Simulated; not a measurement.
# How Si2Mo absorbs and reflects light

Aim: the dielectric function of Si2Mo, and the optical constants that follow from it. The cell comes from an older database entry, whose edges can differ from later determinations, mostly by under a per cent.

Calculated with an electronic-structure code; DFT, PBE, plane-wave PAW, default files, scalar-relativistic, independent-particle optical response without local fields.

The database entry behind the starting cell is an old determination (1927), so it need not match the best structure at ambient conditions.

**1. Starting point**

Symmetry: I4/mmm, No. 139, tetragonal system. The conventional cell has a = 3.200 Å, b = 3.200 Å, c = 7.861 Å, α = 90.00°, β = 90.00°, γ = 90.00°. Mo has 10 Si at 2.62 Å nearest. Nearest to Si lie 5 Si at 2.61 to 2.63 Å and 5 Mo at 2.62 Å. Farther neighbours are not listed.

Coordinates:

```cif
data_structure
_symmetry_space_group_name_H-M 'I4/mmm'
_symmetry_Int_Tables_number 139
_cell_length_a 3.2000
_cell_length_b 3.2000
_cell_length_c 7.8610
_cell_angle_alpha 90.000
_cell_angle_beta 90.000
_cell_angle_gamma 90.000
_cell_volume 80.50
loop_
_atom_site_label
_atom_site_type_symbol
_atom_site_symmetry_multiplicity
_atom_site_Wyckoff_symbol
_atom_site_fract_x
_atom_site_fract_y
_atom_site_fract_z
_atom_site_occupancy
Mo1 Mo 2 a 0.00000 0.00000 0.00000 1
Si1 Si 4 e 0.50000 0.50000 0.16700 1
```

**2. Ground state and bands**

The self-consistent density comes first; it also tells whether there is a gap, which decides the occupations and the need for a Drude term.

This step: DFT, PBE, plane-wave PAW, default files, scalar-relativistic, ground state.

Input file input.yaml:

```yaml
crystal:
  lattice:
    - [-1.6, 1.6, 3.9305]
    - [1.6, -1.6, 3.9305]
    - [1.6, 1.6, -3.9305]
  atoms:
    - { symbol: Mo, position: [0.0, 0.0, 0.0] }
    - { symbol: Si, position: [0.667, 0.667, 0.0] }
    - { symbol: Si, position: [0.333, 0.333, 0.0] }
kpoints:
  mp_grid: { grid: [10, 10, 10] }
  band_path:
    path:
      - [[0.0, 0.0, 0.0], [-0.5, 0.5, 0.0], [-0.5, 0.5, -0.08285417], [-0.29142708, 0.29142708, -0.29142708], [0.0, 0.0, 0.0], [0.5, 0.5, -0.5], [0.29142708, 0.70857292, -0.70857292], [0.0, 0.5, -0.5], [-0.25, 0.75, -0.25], [0.08285417, 0.91714583, -0.5], [0.5, 0.5, -0.5]]
      - [[-0.5, 0.5, 0.0], [-0.25, 0.75, -0.25]]
    npoints: 4
scf:
  occupations: { method: fermi_dirac, width: 0.05 }
  n_extra_bands: 7
hamiltonian:
  xc: pbe
  pseudopotentials: { kind: paw }
output:
  forces: true
  stress: true
  populations: true
  write_bands: true
```

The run is started by

```console
$ dft run input.yaml --threads 4 --pin off --max-ram 8192MiB --backend cpu --events-out ev --progress --plain --runs-dir out
```

Numbers of over 12 decimals in the logs are rounded to 6 here.

The log of the run:

```text
basis.fft_grid_basis auto: the FFT boxes are laid along the combinations [[1, 0, 1], [0, 1, 1], [0, 0, 1]] of the cell's own vectors, 3.200, 3.200 and 4.535 Å long. The dense box has 24×24×32 points. Along the cell's own vectors, as sized, it would have 32×32×32, 1.78 times as many. Of the 16 symmetry operations that the crystal satisfies within crystal.symmetry.tolerance (time reversal apart; of a slab, those that k [...]
scf.n_extra_bands = 7 over 11 filled bands (N_el = 22.0): the run solves 18 bands
Engine: dft, aarch64-unknown-linux-gnu
Pseudopotentials: kind: paw
Pseudopotential: Mo, paw, valence charge 14, recommended cutoff 420 eV (normal), Mo.paw
Pseudopotential: Si, paw, valence charge 4, recommended cutoff 420 eV (normal), Si.paw
Functional definition: PBE
  parameter kappa = 0.804
  parameter beta = 0.066725
  exchange = pbe_x(kappa = kappa, mu = beta*pi^2/3)
  correlation = pbe_c(beta = beta)
Crystal: 3 atoms, lattice volume = 40.248 Å³
Basis set: ecut = 420 eV, 769 PW (Γ), FFT grids on a1+a3, a2+a3, a3, exchange–correlation on 48×48×64 points (8 copies of the dense FFT grid, shifted against one another)
Bands: 18, of which v1, the nominal top of the filled ones, is band 11 counted from 1 (10 counted from 0)
Symmetry: 16 space group operations
Space group: I4/mmm (ITA 139), of the structure as read, at distance tolerance 3.4e-5 Å
k-points: 102 of 1000
Non-local potential: Mo, projectors of the file, l = 0: 3, l = 1: 2, l = 2: 2, l = 3: 1
Non-local potential: Si, projectors of the file, l = 0: 2, l = 1: 2, l = 2: 2
PAW form: soft (Blöchl's): semilocal exchange-correlation on the pseudo side does not see the compensation charge
PAW one-centre angular grid: Mo, 590 points (default); XC on 64 Gauss nodes
PAW one-centre angular grid: Si, 110 points (default); XC on 64 Gauss nodes
Initial density: superposition of atomic densities (neutral atoms: chi_scale 0, normalization atom), corrected by the library's trained network
Initial wavefunctions: pseudopotential atomic-orbital guess
Functional: x = pbe(κ = 0.804, μ = 0.219515), c = pbe(β = 0.066725)
SCF iter   1: F=—  HF=-6229.118208 eV  |F-HF|=—  |Δ(HF+E_count)|=         —  Δρ=4.59e-3  dr2=7.70e-3  ethr=1.77e-3  ⟨swp⟩=5.4  Hψ=10210  notcnv=0
preconditioner: auto → Kerker (q_TF=auto, 2.467 Å⁻¹)  [metal: Δε(μ)=0.080 eV  Ē_g=9.418 eV  σ=0.050 eV  W_gap=0.33  n_scr=10 (ndim 8)  ℏωp=21.9 eV  f_vac=0.000  D(μ)=0.45/eV (n_scr^D=0)]
SCF iter   2: F=—  HF=-6229.117111 eV  |F-HF|=—  |Δ(HF+E_count)|=   1.10e-3  Δρ=2.43e-3  dr2=2.30e-3  ethr=3.50e-5  ⟨swp⟩=1.0  Hψ=2653  notcnv=0  defer=46
SCF iter   3: F=—  HF=-6229.116677 eV  |F-HF|=—  |Δ(HF+E_count)|=   4.35e-4  Δρ=3.98e-4  dr2=1.15e-4  ethr=1.04e-5  ⟨swp⟩=2.4  Hψ=2734  notcnv=0  defer=46
SCF iter   4: F=—  HF=-6229.116651 eV  |F-HF|=—  |Δ(HF+E_count)|=   2.56e-5  Δρ=1.28e-4  dr2=5.52e-6  ethr=5.21e-7  ⟨swp⟩=2.4  Hψ=2226  notcnv=0  defer=46
SCF iter   5: F=—  HF=-6229.116642 eV  |F-HF|=—  |Δ(HF+E_count)|=   9.35e-6  Δρ=2.72e-5  dr2=3.20e-7  ethr=2.51e-8  ⟨swp⟩=2.4  Hψ=2464  notcnv=0  defer=46
SCF iter   6: F=-6229.116642 eV  HF=-6229.116642 eV  |F-HF|=3.40e-9  |Δ(HF+E_count)|=   2.34e-8  Δρ=4.61e-6  dr2=7.67e-9  ethr=4.55e-10  ⟨swp⟩=7.3  Hψ=7919  notcnv=0
SCF 1 converged in 6 iterations: F = -6229.116642 eV  dr2 = 7.67e-9
  greatest PAW one-centre occupation: 0.998 electrons in one spin orbital (limit 2), on the Mo atom at site 0 (counted from 0), in its partial waves of l = 0
NSCF: frozen V_eff on 46 k-points
SCF converged after 6 iterations
Free energy (F): -6229.116642 eV
Harris-Foulkes:  -6229.116642 eV  (|F-HF|=3.40e-9)
Internal energy: -6229.113440 eV  (E = F + TS)
E sigma→0 (E₀):  -6229.115041 eV
Entropy (-TS):   -0.003202 eV (-1.067 meV/atom)
Fermi energy:    15.959351 eV
--- Per-component energies (eV) ---
  E_band       = -46.582569
  E_kinetic    = 531.245452
  E_local      = -1147.761285  (includes V_loc(G=0)·N_el)
  E_nonlocal   = 192.668466
  E_hartree    = 427.525440
  E_xc         = -298.472955
  E_vxc        = -328.823668  (∫ρ·V_xc dr)
  E_paw        = -4226.796480  (= ΣΔE_a)
  E_vpaw       = -148.959726  (= ΣTr[D̂ρ^β])
  E_aug_tail   = 0.000041  (compensation charges beyond the density's cutoff)
  E_ewald      = -1707.522119
  E_smearing   = -0.003202  (= −TS)
  E_closure    = 0.000000  (closes the sum)
  Σ components = -6229.116642   (vs F -6229.116642, Δ=0.00e0)
--- Forces (eV/Å), atoms counted from 1 ---
  atom   1  Mo     0.00000000     0.00000000     0.00000000
  atom   2  Si    -0.00000000     0.00000000    -0.29917473
  atom   3  Si     0.00000000     0.00000000     0.29917473
  max |Σ_I F_I| component: 1.04e-16 eV/Å
--- Stress (GPa, compression-positive) ---
        2.695898       0.000000       0.000000
        0.000000       2.695898       0.000000
       -0.000000       0.000000       1.361788
  P = ⅓ Tr σ = 2.2512 GPa (22.512 kbar)
--- Band table (eV; the first three rows and the last of 102) ---
  k-point 0: bands = [... 7 lower, 12.9705, 13.3269, 13.3269, 16.3998, 19.0592, 19.0946, 19.6226, 19.6226, ... 3 higher]
  k-point 1: bands = [... 7 lower, 12.6069, 13.0615, 14.1794, 15.3678, 18.3759, 19.3563, 19.5269, 19.7435, ... 3 higher]
  k-point 2: bands = [... 7 lower, 11.3098, 13.3575, 13.7077, 14.5176, 18.3821, 19.3924, 19.6453, 19.8341, ... 3 higher]
  k-point 101: bands = [... 7 lower, 13.6996, 15.3988, 15.3988, 15.4577, 15.4577, 16.5343, 20.6027, 21.1408, ... 3 higher]
--- Löwdin populations: 3 sites ---
  site symbol       q [e]
     0     Mo     14.0712
     1     Si      3.8596
     2     Si      3.8596
  spilling = 0.009523 (of n_electrons = 22.000000)
```

The job ended after 2.1 s (4 threads of Arm Neoverse V1, shared host; peak memory 0.37 GiB).

Read-outs, printed or worked out from the files:

```
free energy         : -6229.1166 eV
Fermi energy        : 15.96 eV
electrons           : 22
symmetry operations : 16
pressure            : 2.251 GPa
volume              : 40.25 Å³
gap on the path     : 0 eV
```

There are states at the Fermi level within the smearing, so the occupations stay smeared and the carriers get a Drude term. The cell is left with a pressure of 2.3 GPa and forces up to 0.30 eV/Å, as it stands unrelaxed at this level.

The electronic bands at the labelled points (eV, zero at the Fermi level; # counts the bands kept):

| point | #4 | #5 | #6 | #7 | #8 | #9 | #10 | #11 |
| --- | --- | --- | --- | --- | --- | --- | --- | --- |
| Γ | -2.99 | -2.63 | -2.63 | 0.44 | 3.10 | 3.13 | 3.66 | 3.66 |
| halfway | -5.21 | -2.66 | -2.37 | -1.69 | 2.85 | 3.35 | 3.61 | 3.75 |
| X | -5.25 | -4.47 | -3.04 | -1.11 | 2.35 | 2.74 | 3.03 | 3.27 |
| halfway | -4.77 | -4.47 | -3.00 | -1.29 | 2.19 | 2.49 | 2.71 | 3.91 |
| Y | -4.48 | -3.86 | -2.91 | -1.69 | 1.81 | 1.97 | 2.60 | 4.72 |
| halfway | -3.09 | -2.64 | -2.52 | -1.39 | 1.29 | 1.99 | 2.43 | 4.35 |
| S | -2.75 | -2.39 | -2.30 | -0.40 | 1.53 | 3.10 | 3.58 | 4.54 |
| halfway | -3.40 | -2.32 | -1.83 | -1.64 | 1.72 | 2.22 | 3.91 | 4.67 |
| Γ | -2.99 | -2.63 | -2.63 | 0.44 | 3.10 | 3.13 | 3.66 | 3.66 |
| halfway | -2.20 | -2.08 | -2.08 | 0.51 | 1.72 | 1.72 | 1.98 | 4.25 |
| Z | -2.26 | -0.56 | -0.56 | -0.50 | -0.50 | 0.57 | 4.64 | 5.18 |
| halfway | -2.56 | -1.53 | -1.38 | -0.39 | 0.07 | 1.64 | 4.54 | 5.65 |
| S1 | -2.75 | -2.39 | -2.30 | -0.40 | 1.53 | 3.10 | 3.58 | 4.54 |
| halfway | -3.35 | -2.53 | -2.45 | -0.48 | 2.02 | 3.31 | 3.46 | 4.28 |
| N | -4.45 | -2.59 | -2.48 | -0.49 | 2.29 | 3.05 | 4.05 | 4.28 |
| halfway | -3.73 | -3.14 | -1.87 | -1.79 | 0.41 | 2.20 | 3.34 | 4.02 |
| P | -6.23 | -2.76 | -2.03 | -2.03 | 0.25 | 2.35 | 4.02 | 4.02 |
| halfway | -5.37 | -3.46 | -2.69 | -1.55 | 1.16 | 2.20 | 3.47 | 4.09 |
| Y1 | -4.48 | -3.86 | -2.91 | -1.69 | 1.81 | 1.97 | 2.60 | 4.72 |
| halfway | -4.44 | -1.71 | -1.66 | -0.74 | 0.05 | 1.52 | 3.63 | 5.88 |
| Z | -2.26 | -0.56 | -0.56 | -0.50 | -0.50 | 0.57 | 4.64 | 5.18 |
| jump to X | -5.25 | -4.47 | -3.04 | -1.11 | 2.35 | 2.74 | 3.03 | 3.27 |
| halfway | -5.88 | -3.55 | -2.71 | -1.39 | 1.23 | 2.35 | 3.49 | 3.98 |
| P | -6.23 | -2.76 | -2.03 | -2.03 | 0.25 | 2.35 | 4.02 | 4.02 |

**3. Spectrum**

The spectrum is a sum over vertical transitions between filled and empty bands at the fixed density, so many empty bands are needed.

This step: DFT, PBE, plane-wave PAW, default files, scalar-relativistic, independent-particle optical response without local fields.

input.yaml, the sections that differ from step 2:

```yaml
kpoints:
  mp_grid: { grid: [14, 14, 14] }
scf:
  occupations: { method: fermi_dirac, width: 0.05 }
output:
  optics:
    e_range: [0, 14]
    de: 0.05
    sigma: 0.1
    drude_damping: 0.05
    nscf_kmesh: { grid: [20, 20, 20] }
    bands: { spectra_wanted_up_to: 14 }
# crystal, hamiltonian: as in step 2
```

The log of the run:

```text
[...]
Crystal: 3 atoms, lattice volume = 40.248 Å³
Basis set: ecut = 420 eV, 769 PW (Γ), FFT grids on a1+a3, a2+a3, a3
Bands: 15, of which v1, the nominal top of the filled ones, is band 11 counted from 1 (10 counted from 0)
Symmetry: 16 space group operations
[...]
k-points: 244 of 2744
[...]
SCF iter   1: F=—  HF=-6229.119330 eV  |F-HF|=—  |Δ(HF+E_count)|=         —  Δρ=4.76e-3  dr2=8.52e-3  ethr=1.77e-3  ⟨swp⟩=5.4  Hψ=21010  notcnv=0
[...]
SCF iter   8: F=-6229.117660 eV  HF=-6229.117660 eV  |F-HF|=9.09e-13  |Δ(HF+E_count)|=  4.55e-12  Δρ=9.52e-8  dr2=3.39e-12  ethr=1.00e-12  ⟨swp⟩=2.6  Hψ=7670  notcnv=0
SCF 1 converged in 8 iterations: F = -6229.117660 eV  dr2 = 3.39e-12
[...]
NSCF: frozen V_eff on 641 k-points
output.optics: what the bands over the 31 summed would add to eps1, eps2 and the energy-loss function is held between a lower and an upper bound (6 Lanczos steps). eps1, eps2 and their loss function (loss_summed_bands) are given on every row as the summed bands alone make them. Along an axis, on a row where the two bounds hold the loss function to about 1 % of the greater of itself and 0.5 % of |1/eps|, its cell (loss_completed) is given, with the completed eps1 and eps2 that it is formed of (a cell that is left empty reads nan in the table and null in the record). The two bounds hold it so along every axis on all 280 rows up to 14.000 eV. [rest of the remark cut]
SCF converged after 8 iterations
Free energy (F): -6229.117660 eV
[...]
Internal energy: -6229.115290 eV  (E = F + TS)
E sigma→0 (E₀):  -6229.116475 eV
Entropy (-TS):   -0.002370 eV (-0.790 meV/atom)
Fermi energy:    15.989145 eV
[...]
--- Band table (eV; the first three rows and the last of 244) ---
  k-point 0: bands = [... 7 lower, 12.9676, 13.3267, 13.3267, 16.3960, 19.0612, 19.0960, 19.6217, 19.6217]
  k-point 1: bands = [... 7 lower, 12.9272, 13.0134, 13.8960, 15.8236, 18.6048, 19.3806, 19.3993, 19.6897]
  k-point 2: bands = [... 7 lower, 12.0580, 13.1583, 14.4810, 14.6015, 18.1963, 19.3542, 19.6438, 19.8158]
  k-point 243: bands = [... 7 lower, 13.6996, 15.3970, 15.3970, 15.4586, 15.4586, 16.5303, 20.6026, 21.1416]
```

Run time: 60 s. Hardware: 4 threads; peak memory 2.6 GiB; 3.8 min of CPU time.

Read-outs, printed or worked out from the files:

- main peak of the optical conductivity above 1 eV, first axis: 5.764 eV
- Drude plasma energy, first axis: 2.295 eV
- bands summed: 31
- spectra valid up to: 21.15 eV
- program's estimate of the k-sum error in Im epsilon: 0.05 %
- electrons in the f-sum: 17.50

Table of Im ε by photon energy; read off at these points:

| photon energy (eV) | E ∥ x or y | E ∥ z |
| --- | --- | --- |
| 0.50 | 5.08 | 3.44 |
| 1.00 | 4.52 | 2.55 |
| 1.50 | 5.44 | 9.53 |
| 2.00 | 4.45 | 15.9 |
| 2.50 | 15.9 | 48.9 |
| 2.60 | 16.1 | 51.2 |
| 3.00 | 17.0 | 38.8 |
| 3.50 | 22.5 | 24.4 |
| 4.00 | 39.2 | 24.4 |
| 4.50 | 25.1 | 17.7 |
| 5.00 | 23.0 | 13.9 |
| 5.50 | 27.2 | 20.6 |
| 5.70 | 28.1 | 19.6 |
| 6.00 | 24.5 | 22.1 |
| 6.50 | 15.7 | 20.3 |
| 7.00 | 11.2 | 17.2 |
| 7.50 | 7.39 | 10.2 |
| 8.00 | 6.23 | 6.14 |
| 8.50 | 4.28 | 4.16 |
| 9.00 | 4.29 | 3.46 |
| 9.50 | 3.24 | 2.65 |
| 10.00 | 2.31 | 1.95 |
| 10.50 | 1.81 | 1.77 |
| 11.00 | 1.65 | 1.06 |
| 11.50 | 1.49 | 0.908 |
| 12.00 | 1.33 | 0.699 |
| 12.50 | 1.05 | 0.640 |
| 13.00 | 0.947 | 0.614 |
| 13.50 | 0.850 | 0.650 |
| 14.00 | 0.763 | 0.518 |

The Re ε by photon energy:

| photon energy (eV) | E ∥ x or y | E ∥ z |
| --- | --- | --- |
| 0.5 | 2.72 | -3.19 |
| 1.0 | 18.2 | 25.5 |
| 1.5 | 18.6 | 34.6 |
| 2.0 | 25.0 | 40.2 |
| 2.5 | 24.7 | 29.8 |
| 3.0 | 22.5 | 0.393 |
| 3.5 | 28.0 | 0.404 |
| 4.0 | 9.30 | -4.41 |
| 4.5 | 1.38 | -0.673 |
| 5.0 | 5.07 | 2.33 |
| 5.5 | 0.519 | 1.98 |
| 6.0 | -10.9 | -0.0466 |
| 6.5 | -11.5 | -7.58 |
| 7.0 | -12.3 | -11.4 |
| 7.5 | -9.79 | -12.2 |
| 8.0 | -8.47 | -10.5 |
| 8.5 | -7.03 | -8.82 |
| 9.0 | -6.14 | -7.09 |
| 9.5 | -6.02 | -6.44 |
| 10.0 | -5.07 | -5.47 |
| 10.5 | -4.19 | -4.72 |
| 11.0 | -3.69 | -4.08 |
| 11.5 | -3.13 | -3.49 |
| 12.0 | -3.00 | -2.96 |
| 12.5 | -2.58 | -2.48 |
| 13.0 | -2.25 | -2.16 |
| 13.5 | -2.06 | -1.96 |
| 14.0 | -1.85 | -1.72 |

(Continued in part 2 of 2.)

[Logs are printed without paths, hosts, clocks, repeated set-up lines and the standing remarks that a program may print on its own settings, such as how far it seeks lower states.]

[Hosts, paths, dates, database ids (printed as entryN), source tags and the programs' standing remarks are cut or masked in the printed files.]
